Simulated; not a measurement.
# Charge state −1 of B_N in AlN (F-43m), part 2 of 2

One charge state (−1) of a substitutional impurity in AlN (F-43m), run in a cell of 54 host atoms with 1 N taken out and 1 B put in.

Plane-wave PAW DFT, r2SCAN; relaxation and single points of a defect supercell at fixed charge in a uniform background.

So far: Set-up; Relaxation, r2SCAN.

## 3. Single point on the relaxed structure

Level of this step: plane-wave PAW DFT, r2SCAN; single point of a charged defect supercell on the structure relaxed with r2SCAN; PAW set soft_1.

Defect states can disperse in a cell of this size, so the energy is taken again at a 2×2×2 shifted mesh, on the relaxed structure. This run also reports how far each state near the gap is spread, and the spin density at the nuclei.

The sampling is now a 2×2×2 shifted mesh.

qm1_M1.point/input.yaml reads:

```yaml
crystal:
  checkpoint: "../qm1_M1.relax.run"
  host: checkpoint
total_charge: -1
basis:
  ecutwfc: 500
  xc_grid: 2
hamiltonian:
  xc: r2scan
  pseudopotentials: { kind: paw, paw: { folder: soft_1 } }
kpoints:
  mp_grid: { grid: [2, 2, 2], shift: [0.5, 0.5, 0.5] }
magnetization:
  spin_polarized: true
  initial_magnetization: 1
  spin_locking: { lock_magnetization: hard }
scf:
  occupations: { method: fermi_dirac, width: 0.01 }
  max_iter: 80
output:
  forces: true
  eigenvalues: true
  charged_corrections:
    epsilon: 4.64
    static_epsilon: 8.51
    defect_position: [0.416667, 0.416667, 0.416667]
  eigenstates: { localisation: true }
  populations: true
  efg: {}
checkpoint:
  read: "../qm1_M1.relax.run"
  write: "../qm1_M1.point.run"
  compress: false
  write_wavefunctions: false
  write_every: 100000
```

The run is started by

```console
$ dft run input.yaml --threads 4 --pin off --max-ram 7536MiB --backend cpu --events-out ev --progress --plain --runs-dir out
```

Numbers of over 12 decimals in the logs are rounded to 6 here.

Output:

```text
[...]
crystal.checkpoint: the structure is that of <dir>, a `relax` run, at its step 9: its result, under r2scan at a charge of -1 e; 54 atoms read, 0 with a starting moment; crystal.structure_sha256 for this input is
[...]
Crystal: 54 atoms, lattice volume = 563.102 Å³
Basis set: ecut = 500 eV, 14331 PW (Γ), exchange–correlation on 144×144×144 points (8 copies of the dense FFT grid, shifted against one another)
Bands: 162, of which v1, the nominal top of the filled ones, is band 108 counted from 1 (107 counted from 0)
Symmetry: 1 space group operations
[...]
k-points: 4 of 8 (time reversal used)
[...]
Stability of the state it starts from, as read at its close in the collinear treatment: not read, because the mixer in use, unlike msr1, does not test its closes by its own steps (another_mixer); its run was given moments
Starting moments: Σ|m| = 1 μB on 54 of 54 sites; this step starts from the density that it was given
[...]
SCF iter  11: F=-24823.074737 eV  HF=-24823.074737 eV  |F-HF|=2.53e-9  |Δ(HF+E_count)|=   1.93e-8  Δρ=1.10e-6 (↑1.03e-6 ↓1.10e-6)  dr2=1.62e-8  dr2_τ=1.82e-10  dr2_m=5.19e-10  M=1.000 μB ∫|m|=1.197 μB  ethr=4.65e-11  ⟨swp⟩=14.9  Hψ=7322  notcnv=0
SCF 1 converged in 11 iterations: F = -24823.074737 eV  dr2 = 1.62e-8
[...]
this state was not tested for a lower state beside it, because the mixer in use, unlike msr1, does not test its closes by its own steps (another_mixer; see scf.mixing.algorithm and scf.lower_state_search)
SCF converged after 11 iterations
Magnetization: 1.0000 μB (108.0000 up, 107.0000 down)
Absolute magnetization: 1.2010 μB (∫|ρ↑−ρ↓|, with the PAW one-centre terms)
[...]
Per-site moments (μB) at R_I (Å): [(-1.674741704757509e-5, 0.780161), (6.107072200711966e-5, 0.778601), (0.00214272, 0.769608), [... 51 left out ...]
Free energy (F): -24823.074737 eV
[...]
Internal energy: -24823.074737 eV  (E = F + TS)
E sigma→0 (E₀):  -24823.074737 eV
Fermi energy:    9.242544 (↑ 9.858074, ↓ 9.242544) eV
[...]
--- Forces (eV/Å), atoms counted from 1 ---
  atom   1  Al     0.04647385     0.04626186     0.04620843
  atom   2  N     -0.01954417    -0.04490792    -0.01816532
  [... 13 atoms left out ...]
  atom  16  N     -0.02985407    -0.03607643    -0.03445404
  [... 7 atoms left out ...]
  atom  24  N     -0.00376374    -0.08428560    -0.01858434
  [... 2 atoms left out ...]
  atom  27  Al    -0.11141909     0.17966080    -0.10942377
  atom  28  B      0.10487447    -0.14471173     0.11686625
  atom  29  Al     0.01320699     0.02967385    -0.12060123
  atom  30  N     -0.11308495    -0.07574938    -0.00791246
  [... 1 atom left out ...]
  atom  32  N     -0.04533528    -0.04081111    -0.02391492
  atom  33  Al     0.06137714     0.06645811     0.03902145
  [... 6 atoms left out ...]
  atom  40  N     -0.01845093    -0.08020034     0.00248594
  [... 4 atoms left out ...]
  atom  45  Al    -0.12939219     0.03458978    -0.00151823
  [... 9 atoms left out ...]
  max |Σ_I F_I| component: 7.86e-3 eV/Å
--- PAW observables at the nuclei: V_zz in 10²¹ V/m², potentials from the cell's mean, atoms counted from 1 ---
  [... 30 lines on atoms farther from the defect left out ...]
  atom  16  N  V_zz =    -0.468203   η = 0.7981   by run symmetry: allowed
            electrostatic potential = -516.594053 V   contact ρ = 1411.177132 e/Å³   contact ρ_s (e/Å³): all electrons +0.172225, valence +0.213398
  [... 14 lines on atoms farther from the defect left out ...]
  atom  24  N  V_zz =    -0.606412   η = 0.7342   by run symmetry: allowed
[...]
atom  27  Al V_zz =    -2.745124   η = 0.1728   by run symmetry: allowed
[...]
atom  28  B  V_zz =    +2.598398   η = 0.0132   by run symmetry: allowed
[...]
atom  29  Al V_zz =    -2.275380   η = 0.4861   by run symmetry: allowed
[...]
atom  30  N  V_zz =    -1.075549   η = 0.4095   by run symmetry: allowed
[...]
atom  32  N  V_zz =    -0.515497   η = 0.7237   by run symmetry: allowed
[...]
atom  33  Al V_zz =    -1.198111   η = 0.7916   by run symmetry: allowed
[...]
atom  40  N  V_zz =    -0.546430   η = 0.8000   by run symmetry: allowed
[...]
atom  45  Al V_zz =    -2.145167   η = 0.5444   by run symmetry: allowed
[...]
--- Charged-cell corrections in eV (Makov–Payne, q = -1.000 e, ε = 4.640 of the electrons, 8.510 with the ions) ---
[...]
E_corr1          = +0.542727  (monopole, q²α_M/2εL)
  F Makov-Payne    = n/a  (the rows are of the electrons' constant alone; dft place-levels tells what screens the charge)
[...]
--- Band table (eV; the first three rows and the last of 8) ---
[...]
[... further k-points left out ...]
--- Löwdin populations: 54 sites ---
  site symbol       q [e]    m [muB]
     0     Al      1.8965    -0.0001
     1      N      6.0570     0.0001
  [... 13 atoms left out ...]
    15      N      6.0459     0.0391
  [... 7 atoms left out ...]
    23      N      6.0450     0.0410
  [... 2 atoms left out ...]
    26     Al      2.0097     0.0075
    27      B      4.2303     0.6480
    28     Al      2.0026     0.0252
    29      N      6.0569     0.0172
  [... 1 atom left out ...]
    31      N      6.0469     0.0369
    32     Al      1.9886     0.0605
  [... 6 atoms left out ...]
    39      N      6.0440     0.0428
  [... 4 atoms left out ...]
    44     Al      2.0006     0.0297
  [... 9 atoms left out ...]
  spilling = 0.008083 (of n_electrons = 215.000000)
```

The job ended after 2 min (4 threads of Arm Neoverse V1, shared host; peak memory 2.9 GiB).

Under r2SCAN at a 2×2×2 shifted mesh the largest force component on this structure is 0.18 eV/Å, so it isn't at rest in these settings.

States next to the filling edge at the first k-point, on the run's own zero (eigenstates.tsv). The participation number counts the atoms that a state is spread over, of 54; bands count from 0.

| spin | band | energy (eV) | occupation | participation | largest share on | share |
| --- | --- | --- | --- | --- | --- | --- |
| down | 101 | 6.336 | 1.00 | 24.1 | N54 | 0.09 |
| down | 102 | 6.357 | 1.00 | 22.5 | N54 | 0.09 |
| down | 103 | 6.508 | 1.00 | 26.8 | N48 | 0.07 |
| down | 104 | 6.512 | 1.00 | 27.8 | N14 | 0.06 |
| down | 105 | 8.701 | 1.00 | 4.8 | B28 | 0.42 |
| down | 106 | 8.895 | 1.00 | 4.8 | B28 | 0.41 |
| down | 107 | 10.000 | 0.00 | 4.9 | B28 | 0.42 |
| down | 108 | 11.703 | 0.00 | 48.6 | Al27 | 0.03 |
| down | 109 | 11.738 | 0.00 | 50.1 | Al7 | 0.03 |
| down | 110 | 11.802 | 0.00 | 49.5 | Al21 | 0.03 |
| down | 111 | 12.196 | 0.00 | 49.8 | N50 | 0.03 |
| up | 102 | 6.334 | 1.00 | 25.3 | N54 | 0.09 |
| up | 103 | 6.494 | 1.00 | 25.8 | N48 | 0.07 |
| up | 104 | 6.503 | 1.00 | 27.5 | N14 | 0.06 |
| up | 105 | 8.166 | 1.00 | 5.0 | B28 | 0.42 |
| up | 106 | 8.588 | 1.00 | 4.8 | B28 | 0.42 |
| up | 107 | 8.732 | 1.00 | 4.8 | B28 | 0.42 |
| up | 108 | 11.696 | 0.00 | 48.7 | Al25 | 0.03 |
| up | 109 | 11.744 | 0.00 | 50.0 | Al7 | 0.03 |
| up | 110 | 11.763 | 0.00 | 50.1 | Al21 | 0.03 |
| up | 111 | 12.177 | 0.00 | 49.7 | N14 | 0.03 |
| up | 112 | 12.539 | 0.00 | 50.3 | Al5 | 0.03 |

Under r2SCAN at the first k-point of a 2×2×2 shifted mesh, the highest filled state is spin down, spread over 5 of 54 atoms, and the lowest empty one, 1.11 eV above it, is spin down, spread over 5 of 54 atoms.

Löwdin populations of the atoms near the centre, and their excess over far atoms of the same element, which can also hold differences between inequivalent host sites (the log counts sites from 0):

| atom | distance from the centre (Å) | electrons | excess |
| --- | --- | --- | --- |
| B28 | 0.07 | 4.230 | - |
| Al33 | 1.92 | 1.989 | 0.090 |
| Al29 | 1.96 | 2.003 | 0.104 |
| Al45 | 1.96 | 2.001 | 0.102 |
| Al27 | 1.99 | 2.010 | 0.111 |
| N16 | 3.09 | 6.046 | -0.009 |
| N32 | 3.10 | 6.047 | -0.008 |
| N24 | 3.12 | 6.045 | -0.010 |

The largest moments in the atoms' spheres: B28 0.27, N40 0.03, N24 0.03, N16 0.03, N32 0.03, Al33 0.02 μB.

Contact couplings A = (2/3) μ0 ge μB gN μN ρs / (2S h), for each element's most abundant magnetic isotope:

| atom | isotope | distance from the centre (Å) | contact spin density (e/Å³) | A (MHz) |
| --- | --- | --- | --- | --- |
| Al33 | 27Al | 1.92 | 0.887 | 153.3 |
| Al45 | 27Al | 1.96 | 0.405 | 70.0 |
| Al29 | 27Al | 1.96 | 0.335 | 57.8 |
| B28 | 11B | 0.07 | 0.0944 | 20.1 |
| Al3 | 27Al | 4.75 | 0.0756 | 13.1 |
| Al19 | 27Al | 4.75 | 0.0694 | 12.0 |
| Al27 | 27Al | 1.99 | 0.0543 | 9.4 |
| N40 | 14N | 3.12 | 0.190 | 9.1 |
| N24 | 14N | 3.12 | 0.178 | 8.5 |
| N16 | 14N | 3.09 | 0.172 | 8.2 |

From the caveats of place-levels on the r2SCAN run of this state at a 2×2×2 shifted mesh, each cut to its opening words:

- charge −1 (1 μB): its alignment with the host at atomic sites is doubtful: the mean over the far sites moves by +0.2109 eV from their farther parts to their nearer, more than [...]
- charge −1 (1 μB): flagged: stability check not made

## 4. Results

| Item | Value |
| --- | --- |
| charge | −1 |
| total moment | 1.00 μB, locked in the input |
| energy gained in the first finished relaxation of this state as set up | 1.74 eV, from the randomly displaced start |
| largest displacement from the ideal sites | 0.10 Å |
| neighbours of B28 | Al 1.95, Al 1.95, Al 1.96, Al 1.98, N 3.08, N 3.08, N 3.11, N 3.12, N 3.13, N 3.14 Å |
| correction by place-levels, image charge and alignment (r2SCAN) | 0.28 eV |
| move of B28 off its site | 0.06 Å |
| highest filled state at the first k-point | spin down, spread over 5 of 54 atoms |
| lowest empty state at the first k-point | 1.11 eV above it, spin down, spread over 5 of 54 atoms |

**Reading.** At charge −1 the cell relaxes by 1.74 eV from its start (a figure that depends in part on that start) in its first finished relaxation; after the last one (r2SCAN) atoms stand up to 0.10 Å from the ideal sites; at the first k-point the highest filled state is spread over 5 of 54 atoms and the lowest empty one lies 1.11 eV above it. place-levels (r2SCAN) holds charge −1 at 1 μB, and puts (0/−1) at 2.49 eV and (−1/−2) at 3.52 eV above the valence top, with a gap of 3.92 eV. The energy fell by 1.739 eV from the randomly displaced start; against the sites as typed, Al27 ends farthest off, by 0.10 Å, once the mean shift is taken out. Against a neutral run at the same places, place-levels reads the difference in charge as narrow (1.16 Å where it is widest against the cell, wide from 1.31 Å); the carrier so read can be that of either run. Limits: r2SCAN makes the gap too small and tends to spread out bound carriers; force components of up to 0.18 eV/Å remain in a run at the final settings.

[Logs are printed without paths, hosts, clocks, repeated set-up lines and the standing remarks that a program may print on its own settings, such as how far it seeks lower states.]

[Hosts, paths, dates, database ids (printed as entryN), source tags and the programs' standing remarks are cut or masked in the printed files.]

[A defect's name tells the site on which it was built; relaxed atoms can leave that site.]

[For some hosts the program warned that the k-mesh of the response run may be too coarse for force constants and the static dielectric constant; such warnings are not shown here.]
